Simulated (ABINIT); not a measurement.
# K2PtC2 (P-3m1): G0W0 with ABINIT, start to end

Wanted: ground state, empty states, screening and self-energy for K2PtC2 (P-3m1).

Main program and level: ABINIT 10.8.3; LDA and many-body steps on it, plane waves.

## Step 1: Starting point

Symmetry: P-3m1, No. 164, trigonal system. The conventional cell has a = 5.138 Å, b = 5.138 Å, c = 5.195 Å, α = 90.00°, β = 90.00°, γ = 120.00°. Nearest to K lie 6 C at 3.01 to 3.46 Å and 3 Pt at 3.30 Å. Nearest to Pt lie 4 C at 1.96 to 3.23 Å and 6 K at 3.30 Å. Nearest to C lie 1 C at 1.27 Å and 2 Pt at 1.96 to 3.23 Å and 6 K at 3.01 to 3.46 Å. Farther neighbours are not listed.

The cell and positions are those that the Materials Project relaxed with its own functionals (PBE, PBE+U or r2SCAN), kept fixed. Spin-orbit coupling is left out unless a step names it.

## Step 2: Ground state

This step: ABINIT 10.8.3; DFT, LDA, plane waves, norm-conserving pseudopotentials.

The ground-state density comes first.

Input file run.abi:

```
acell 3*1.0 Angstrom
rprim 
  5.138339320813 -0.000000000003 0.000000000000
  -2.569169660404 4.449932385090 0.000000000000
  0.000000000000 0.000000000000 5.194543300000
ntypat 3
znucl 19 78 6
natom 5
typat 1 1 2 3 3
xred 
  0.333333333333 0.666666666667 0.778237730000
  0.666666666667 0.333333333333 0.221762270000
  0.000000000000 0.000000000000 0.500000000000
  0.000000000000 0.000000000000 0.877886530000
  0.000000000000 0.000000000000 0.122113470000
pp_dirpath "pseudos"
pseudos "K.upf, Pt.upf, C.upf"
ecut 37
ngkpt 6 6 4
nshiftk 1
shiftk 0 0 0
kptopt 1
chksymbreak 0
nband 28
occopt 1
tolvrs 1e-10
nstep 60
prtwf 0
optforces 0
optstress 0
indata_prefix "in"
outdata_prefix "out"
tmpdata_prefix "tmp"
```

On the command line:

```sh
OMP_NUM_THREADS=1 mpirun -n 4 abinit run.abi > log
```

Numbers of over 12 decimals in the logs are rounded to 6 here.

The log of the run:

```text
.Version 10.8.3 of ABINIT. v10.8.2 released Aug 2026.

 Symmetries : space group P-3 m 1 (#164); Bravais hP (primitive hexag.)
================================================================================
 Values of the parameters that define the memory need of the present run
     intxc =       0    ionmov =       0      iscf =       7    lmnmax =       8
     lnmax =       8     mgfft =      54  mpssoang =       4    mqgrid =    3001
     natom =       5  nloc_mem =       1    nspden =       1   nspinor =       1
    nsppol =       1      nsym =      12    n1xccc =    2501    ntypat =       3
    occopt =       1   xclevel =       1
-    mband =          28        mffmem =           1         mkmem =           6
       mpw =        8646          nfft =      157464          nkpt =          24
================================================================================
  Rough estimation (10% accuracy) of disk space for files :
================================================================================

--------------------------------------------------------------------------------
------------- Echo of variables that govern the present computation ------------
--------------------------------------------------------------------------------
 -outvars: echo values of preprocessed input variables --------
            acell      1.8897261259E+00  1.8897261259E+00  1.8897261259E+00 Bohr

      chksymbreak           0
             ecut      3.70000000E+01 Hartree
-          fftalg         312

              ixc       -1012
              kpt      0.00000000E+00  0.00000000E+00  0.00000000E+00
                       1.66666667E-01  0.00000000E+00  0.00000000E+00
                       3.33333333E-01  0.00000000E+00  0.00000000E+00
                       5.00000000E-01  0.00000000E+00  0.00000000E+00
                       1.66666667E-01  1.66666667E-01  0.00000000E+00
                       3.33333333E-01  1.66666667E-01  0.00000000E+00
                       3.33333333E-01  3.33333333E-01  0.00000000E+00
                       0.00000000E+00  0.00000000E+00  2.50000000E-01
                       1.66666667E-01  0.00000000E+00  2.50000000E-01
   [... 13 further rows ...]
                       3.33333333E-01  1.66666667E-01  5.00000000E-01
                       3.33333333E-01  3.33333333E-01  5.00000000E-01
         kptrlatt        6    0    0      0    6    0      0    0    4
          kptrlen      3.92650567E+01
P           mkmem           6
            natom           5
            nband          28
            ngfft          54      54      54
             nkpt          24
            nstep          60
             nsym          12
           ntypat           3
              occ      2.000000  2.000000  2.000000  2.000000  2.000000  2.000000
                       2.000000  2.000000  2.000000  2.000000  2.000000  2.000000
                       2.000000  2.000000  2.000000  2.000000  2.000000  2.000000
                       2.000000  2.000000  2.000000  2.000000  0.000000  0.000000
                       0.000000  0.000000  0.000000  0.000000
        optforces           0
        optstress           0
            prtwf           0
            rprim      5.1383393208E+00 -3.0000000000E-12  0.0000000000E+00
[...]
spgroup         164

           tolvrs      1.00000000E-10

             xred      3.3333333333E-01  6.6666666667E-01  7.7823773000E-01
[...]
znucl       19.00000   78.00000    6.00000

================================================================================

 chkinp: Checking input parameters for consistency.

================================================================================
== DATASET  1 ==================================================================
-   mpi_nproc: 4, omp_nthreads: 1 (-1 if OMP is not activated)

--- !DatasetInfo
iteration_state: {dtset: 1, }
dimensions: {natom: 5, nkpt: 24, mband: 28, nsppol: 1, nspinor: 1, nspden: 1, mpw: 8646, }
cutoff_energies: {ecut:  37.0, pawecutdg:  -1.0, }
electrons: {nelect:   4.40000000E+01, charge:   0.00000000E+00, occopt:   1.00000000E+00, tsmear:   1.00000000E-02, }

 Real(R)+Recip(G) space primitive vectors, cartesian coordinates (Bohr,Bohr^-1):
 R(1)=  9.7100541  0.0000000  0.0000000  G(1)=  0.1029860  0.0594590  0.0000000
 R(2)= -4.8550270  8.4091535  0.0000000  G(2)=  0.0000000  0.1189180  0.0000000
 R(3)=  0.0000000  0.0000000  9.8162642  G(3)=  0.0000000  0.0000000  0.1018717
 Unit cell volume ucvol=  8.0153071E+02 bohr^3
 Angles (23,13,12)=  9.00000000E+01  9.00000000E+01  1.20000000E+02 degrees

 getcut: wavevector=  0.0000  0.0000  0.0000  ngfft=  54  54  54
         ecut(hartree)=     37.000   => boxcut(ratio)=   2.00901

--- Pseudopotential description ------------------------------------------------
- K Generated using ONCVPSP code by D. R. Hamann
- 19.00000   9.00000  180309                  znucl, zion, pspdat
12 -1012 2 -1 2170                            pspcod,pspxc,lmax,lloc,mmax
     nproj     2     2     2     0
  pspatm : epsatm=    8.21740868
         --- l  ekb(1:nproj) -->
[...]
pspatm: atomic psp has been read  and splines computed

- Pt Generated using ONCVPSP code by D. R. Hamann
- 78.00000  18.00000  180309                  znucl, zion, pspdat
12 -1012 3 -1 1340                            pspcod,pspxc,lmax,lloc,mmax
     nproj     2     2     2     2
  pspatm : epsatm=   26.53268550
         --- l  ekb(1:nproj) -->
[...]
pspatm: atomic psp has been read  and splines computed

- C Generated using ONCVPSP code by D. R. Hamann
-  6.00000   4.00000  180309                  znucl, zion, pspdat
12 -1012 1 -1 1234                            pspcod,pspxc,lmax,lloc,mmax
     nproj     2     2     0     0
  pspatm : epsatm=    4.35103003
         --- l  ekb(1:nproj) -->
[...]
pspatm: atomic psp has been read  and splines computed

   2.27346077E+03                                ecore*ucvol(ha*bohr**3)
--------------------------------------------------------------------------------

_setup2: Arith. and geom. avg. npw (full set) are    8616.993    8616.979

================================================================================

--- !BeginCycle
iteration_state: {dtset: 1, }
solver: {iscf: 7, nstep: 60, nline: 4, wfoptalg: 0, }
tolerances: {tolvrs: 1.00E-10, }

     iter   Etot(hartree)      deltaE(h)  residm     vres2
 ETOT  1  -201.89721028784    -2.019E+02 1.492E-01 3.449E+03
 ETOT  2  -201.94068515047    -4.347E-02 2.629E-02 4.397E+03
 ETOT  3  -202.58522390312    -6.445E-01 1.072E-02 8.366E+01
 ETOT  4  -202.59386905044    -8.645E-03 4.957E-03 1.816E+01
 ETOT  5  -202.59379256443     7.649E-05 1.350E-03 1.296E+01
 ETOT  6  -202.59545805020    -1.665E-03 3.689E-03 1.703E+00
 ETOT  7  -202.59565072984    -1.927E-04 1.096E-03 7.460E-03
 ETOT  8  -202.59565111333    -3.835E-07 2.494E-03 2.923E-03
 ETOT  9  -202.59565147791    -3.646E-07 6.667E-04 2.197E-04
 ETOT 10  -202.59565150612    -2.820E-08 1.269E-03 1.753E-05
 ETOT 11  -202.59565150821    -2.086E-09 3.608E-04 8.974E-08
 ETOT 12  -202.59565150822    -1.492E-11 5.825E-04 4.021E-09
 ETOT 13  -202.59565150822     3.382E-12 1.980E-04 6.596E-10
 ETOT 14  -202.59565150823    -1.410E-11 2.636E-04 7.171E-11

 At SCF step   14       vres2   =  7.17E-11 < tolvrs=  1.00E-10 =>converged.

--- !ResultsGS
iteration_state: {dtset: 1, }
comment   : Summary of ground state results
lattice_vectors:
- [  9.7100541,  -0.0000000,   0.0000000, ]
- [ -4.8550270,   8.4091535,   0.0000000, ]
- [  0.0000000,   0.0000000,   9.8162642, ]
lattice_lengths: [   9.71005,    9.71005,    9.81626, ]
lattice_angles: [ 90.000,  90.000, 120.000, ] # degrees, (23, 13, 12)
lattice_volume:   8.0153071E+02
convergence: {deltae: -1.410E-11, res2:  7.171E-11, residm:  2.636E-04, diffor:  0.000E+00, }
etotal    :  -2.02595652E+02
entropy   :   0.00000000E+00
fermie    :   1.39734796E-01
cartesian_stress_tensor: null
pressure_GPa: null
xred      :
- [  3.3333E-01,   6.6667E-01,   7.7824E-01,  K]
- [  6.6667E-01,   3.3333E-01,   2.2176E-01,  K]
- [  0.0000E+00,   0.0000E+00,   5.0000E-01, Pt]
- [  0.0000E+00,   0.0000E+00,   8.7789E-01,  C]
- [  0.0000E+00,   0.0000E+00,   1.2211E-01,  C]
cartesian_forces: null
force_length_stats: {min: null, max: null, mean: null, }

 Integrated electronic density in atomic spheres:
 ------------------------------------------------
 Atom  Sphere_radius  Integrated_density
[...]
================================================================================

 ----iterations are completed or convergence reached----

 Mean square residual over all n,k,spin=   30.708E-07; max=  26.356E-05
 reduced coordinates (array xred) for    5 atoms
       0.333333333333      0.666666666667      0.778237730000
       0.666666666667      0.333333333333      0.221762270000
       0.000000000000      0.000000000000      0.500000000000
       0.000000000000      0.000000000000      0.877886530000
       0.000000000000      0.000000000000      0.122113470000
 rms dE/dt=  0.0000E+00; max dE/dt=  0.0000E+00; dE/dt below (all hartree)
    1       0.000000000000      0.000000000000      0.000000000000
    2       0.000000000000      0.000000000000      0.000000000000
    3       0.000000000000      0.000000000000      0.000000000000
    4       0.000000000000      0.000000000000      0.000000000000
    5       0.000000000000      0.000000000000      0.000000000000

 cartesian coordinates (angstrom) at end:
    1      1.67e-12     2.966622     4.042590
    2      2.569170     1.483311     1.151954
    3      0.000000     0.000000     2.597272
    4      0.000000     0.000000     4.560220
    5      0.000000     0.000000     0.634324
 length scales=  1.889726125908  1.889726125908  1.889726125908 bohr
              =  1.000000000000  1.000000000000  1.000000000000 angstroms
 prteigrs : about to open file out_EIG
 Fermi (or HOMO) energy (hartree) =   0.13973   Average Vxc (hartree)=  -0.32814
 Eigenvalues (hartree) for nkpt=  24  k points:
 kpt#   1, nband= 28, wtk=  0.00694, kpt=  0.0000  0.0000  0.0000 (reduced coord)
  -3.43881   -1.76638   -1.74359   -1.74359   -0.95925   -0.95741   -0.37021   -0.36193
  -0.36193   -0.35740   -0.35685   -0.35685   -0.35187   -0.09958   -0.05200    0.03252
   0.03252    0.04589    0.04589    0.04991    0.08626    0.08626    0.26745    0.28571
   0.32924    0.32924    0.33186    0.33186
 prteigrs : prtvol=0 or 1, do not print more k-points.

--- !EnergyTerms
iteration_state     : {dtset: 1, }
comment             : Components of total free energy in Hartree
kinetic             :  6.58850473835039E+01
hartree             :  6.16777857964372E+01
xc                  : -4.02681564259128E+01
Ewald energy        : -1.11243139673644E+02
psp_core            :  2.83639883960291E+00
local_psp           : -1.97438714479734E+02
non_local_psp       :  1.59551270515157E+01
total_energy        : -2.02595651508231E+02
total_energy_eV     : -5.51290852494663E+03
band_energy         : -2.56345729027360E+01

== END DATASET(S) ==============================================================
================================================================================

 -outvars: echo values of variables after computation  --------
           etotal     -2.0259565151E+02
            nband          28
             nkpt          24
          spgroup         164
 [... the other variables as echoed above ...]

 Calculation completed.
```

The job ended after 88 s (4 MPI ranks of Arm Neoverse V1, shared host; peak memory 0.46 GiB).

This step gave:

```yaml
total_energy: -5512.9085 eV
gap: 0.8231 eV
k_of_the_valence_top: 0, 0, 0.5
k_of_the_conduction_bottom: 0.5, 0, 0.5
least_direct_gap: 0.8615 eV
```

The gap is indirect, with the least direct gap 0.04 eV higher.

## Step 3: Empty states on the mesh, 3×3×2 mesh, 110 bands

The sums over transitions need many empty states on a uniform mesh; this step solves for them.

Edit run.abi of step 2 so:

```diff
@@ -18,3 +18,3 @@
 ecut 37
-ngkpt 6 6 4
+ngkpt 3 3 2
 nshiftk 1
@@ -23,9 +23,10 @@
 chksymbreak 0
-nband 28
-occopt 1
-tolvrs 1e-10
+iscf -2
+irdden 1
+istwfk *1
+nband 110
+nbdbuf 10
+tolwfr 1e-09
 nstep 60
-prtwf 0
-optforces 0
-optstress 0
+prtvol 0
 indata_prefix "in"
```

The log of the run:

```text
.Version 10.8.3 of ABINIT. v10.8.2 released Aug 2026.

 Symmetries : space group P-3 m 1 (#164); Bravais hP (primitive hexag.)
[... echo of the input left out ...]
== DATASET  1 ==================================================================
-   mpi_nproc: 4, omp_nthreads: 1 (-1 if OMP is not activated)

--- !DatasetInfo
iteration_state: {dtset: 1, }
dimensions: {natom: 5, nkpt: 6, mband: 110, nsppol: 1, nspinor: 1, nspden: 1, mpw: 8625, }
cutoff_energies: {ecut:  37.0, pawecutdg:  -1.0, }
electrons: {nelect:   4.40000000E+01, charge:   0.00000000E+00, occopt:   1.00000000E+00, tsmear:   1.00000000E-02, }

 Real(R)+Recip(G) space primitive vectors, cartesian coordinates (Bohr,Bohr^-1):
 R(1)=  9.7100541  0.0000000  0.0000000  G(1)=  0.1029860  0.0594590  0.0000000
 R(2)= -4.8550270  8.4091535  0.0000000  G(2)=  0.0000000  0.1189180  0.0000000
 R(3)=  0.0000000  0.0000000  9.8162642  G(3)=  0.0000000  0.0000000  0.1018717
 Unit cell volume ucvol=  8.0153071E+02 bohr^3
 Angles (23,13,12)=  9.00000000E+01  9.00000000E+01  1.20000000E+02 degrees

 getcut: wavevector=  0.0000  0.0000  0.0000  ngfft=  54  54  54
         ecut(hartree)=     37.000   => boxcut(ratio)=   2.00901

--- Pseudopotential description ------------------------------------------------
- K Generated using ONCVPSP code by D. R. Hamann
- 19.00000   9.00000  180309                  znucl, zion, pspdat
12 -1012 2 -1 2170                            pspcod,pspxc,lmax,lloc,mmax
     nproj     2     2     2     0
  pspatm : epsatm=    8.21740868
         --- l  ekb(1:nproj) -->
             0   10.940065    0.829722
             1    4.437415    0.568178
             2   -3.386874   -1.066382
 pspatm: atomic psp has been read  and splines computed

- Pt Generated using ONCVPSP code by D. R. Hamann
- 78.00000  18.00000  180309                  znucl, zion, pspdat
12 -1012 3 -1 1340                            pspcod,pspxc,lmax,lloc,mmax
     nproj     2     2     2     2
  pspatm : epsatm=   26.53268550
         --- l  ekb(1:nproj) -->
[...]
pspatm: atomic psp has been read  and splines computed

- C Generated using ONCVPSP code by D. R. Hamann
-  6.00000   4.00000  180309                  znucl, zion, pspdat
12 -1012 1 -1 1234                            pspcod,pspxc,lmax,lloc,mmax
     nproj     2     2     0     0
  pspatm : epsatm=    4.35103003
         --- l  ekb(1:nproj) -->
[...]
pspatm: atomic psp has been read  and splines computed

--------------------------------------------------------------------------------

================================================================================
 prteigrs : about to open file out_EIG
 Non-SCF case, kpt    1 (  0.00000  0.00000  0.00000), residuals and eigenvalues=
  3.10E-10  5.74E-10  5.61E-10  7.45E-10  3.13E-10  7.59E-10  2.29E-10  7.02E-10
  8.68E-10  3.39E-10  3.34E-10  4.30E-10  2.66E-10  4.64E-10  3.29E-10  2.01E-10
  6.97E-10  5.65E-10  7.38E-10  8.71E-10  9.06E-10  9.24E-10  6.78E-10  3.17E-10
[...]
2.83E-07  4.28E-05  1.91E-05  5.59E-05  5.14E-07  8.55E-04
 -3.4388E+00 -1.7664E+00 -1.7436E+00 -1.7436E+00 -9.5925E-01 -9.5741E-01
 -3.7021E-01 -3.6193E-01 -3.6193E-01 -3.5740E-01 -3.5685E-01 -3.5685E-01
[...]
1.5426E+00  1.5556E+00  1.5556E+00  1.6052E+00  1.6230E+00  1.6240E+00
  1.6248E+00  1.6261E+00
 prteigrs : prtvol=0 or 1, do not print more k-points.

--- !ResultsGS
iteration_state: {dtset: 1, }
comment   : Summary of ground state results
lattice_vectors:
- [  9.7100541,  -0.0000000,   0.0000000, ]
- [ -4.8550270,   8.4091535,   0.0000000, ]
- [  0.0000000,   0.0000000,   9.8162642, ]
lattice_lengths: [   9.71005,    9.71005,    9.81626, ]
lattice_angles: [ 90.000,  90.000, 120.000, ] # degrees, (23, 13, 12)
lattice_volume:   8.0153071E+02
convergence: {deltae:  0.000E+00, res2:  0.000E+00, residm:  9.866E-10, diffor:  0.000E+00, }
etotal    :  -2.02595652E+02
entropy   :   0.00000000E+00
fermie    :   1.39734796E-01
cartesian_stress_tensor: null
pressure_GPa: null
xred      :
- [  3.3333E-01,   6.6667E-01,   7.7824E-01,  K]
- [  6.6667E-01,   3.3333E-01,   2.2176E-01,  K]
- [  0.0000E+00,   0.0000E+00,   5.0000E-01, Pt]
- [  0.0000E+00,   0.0000E+00,   8.7789E-01,  C]
- [  0.0000E+00,   0.0000E+00,   1.2211E-01,  C]
cartesian_forces: null
force_length_stats: {min: null, max: null, mean: null, }

 Integrated electronic density in atomic spheres:
 ------------------------------------------------
 Atom  Sphere_radius  Integrated_density
[...]
================================================================================

 ----iterations are completed or convergence reached----

 Mean square residual over all n,k,spin=   52.246E-11; max=  98.663E-11
 reduced coordinates (array xred) for    5 atoms
[...]
0.000000000000      0.000000000000      0.877886530000
       0.000000000000      0.000000000000      0.122113470000

 cartesian coordinates (angstrom) at end:
    1      1.67e-12     2.966622     4.042590
    2      2.569170     1.483311     1.151954
    3      0.000000     0.000000     2.597272
    4      0.000000     0.000000     4.560220
    5      0.000000     0.000000     0.634324
 length scales=  1.889726125908  1.889726125908  1.889726125908 bohr
              =  1.000000000000  1.000000000000  1.000000000000 angstroms
 prteigrs : about to open file out_EIG
 Eigenvalues (hartree) for nkpt=   6  k points:
 kpt#   1, nband=110, wtk=  0.05556, kpt=  0.0000  0.0000  0.0000 (reduced coord)
[...]
1.37116    1.37432    1.39215    1.40494    1.41894    1.41894    1.43129    1.47572
   1.47572    1.48333    1.50723    1.50723    1.51264    1.51264    1.54265    1.55557
   1.55557    1.60517    1.62303    1.62404    1.62479    1.62615
 prteigrs : prtvol=0 or 1, do not print more k-points.

== END DATASET(S) ==============================================================
================================================================================

 -outvars: echo values of variables after computation  --------
            nband         110
             nkpt           6
          spgroup         164
 [... the other variables as echoed above ...]

 Calculation completed.
```

Wall time 75 s (4 MPI ranks); peak memory 0.41 GiB; 5 min of CPU time.

Numbers from this step:

- gap: 1.142 eV
- k of the valence top: 0, 0, 0.5
- k of the conduction bottom: 0.3333, 0, 0.5
- least direct gap: 1.171 eV
- k points computed: 6
- lowest point of the top converged band, above the valence top: 37.09 eV

On this mesh the gap is 1.142 eV. The earlier step found 0.823 eV, so this mesh misses an edge.

[end of part 1 of 2]

[Paths, hosts, dates, memory and timing lines, banners, echoed tables and standing remarks are left out of the program output.]

[Logs are printed without paths, hosts, clocks, repeated set-up lines and the standing remarks that a program may print on its own settings, such as how far it seeks lower states.]

[Runs of the session that timed out or met a known fault of the program may be left out.]

[Hosts, paths, dates, database ids (printed as entryN), source tags and the programs' standing remarks are cut or masked in the printed files.]

[G0W0 gaps are taken among the corrected bands and points alone; a level outside them can change the order at an edge.]

[Where the unnamed code stands beside ABINIT at settings called matched, ABINIT's density can come from a denser mesh and the files from another edition; pairs whose starting gaps differed by over 0.03 eV were left out, so agreement reads better than it is.]
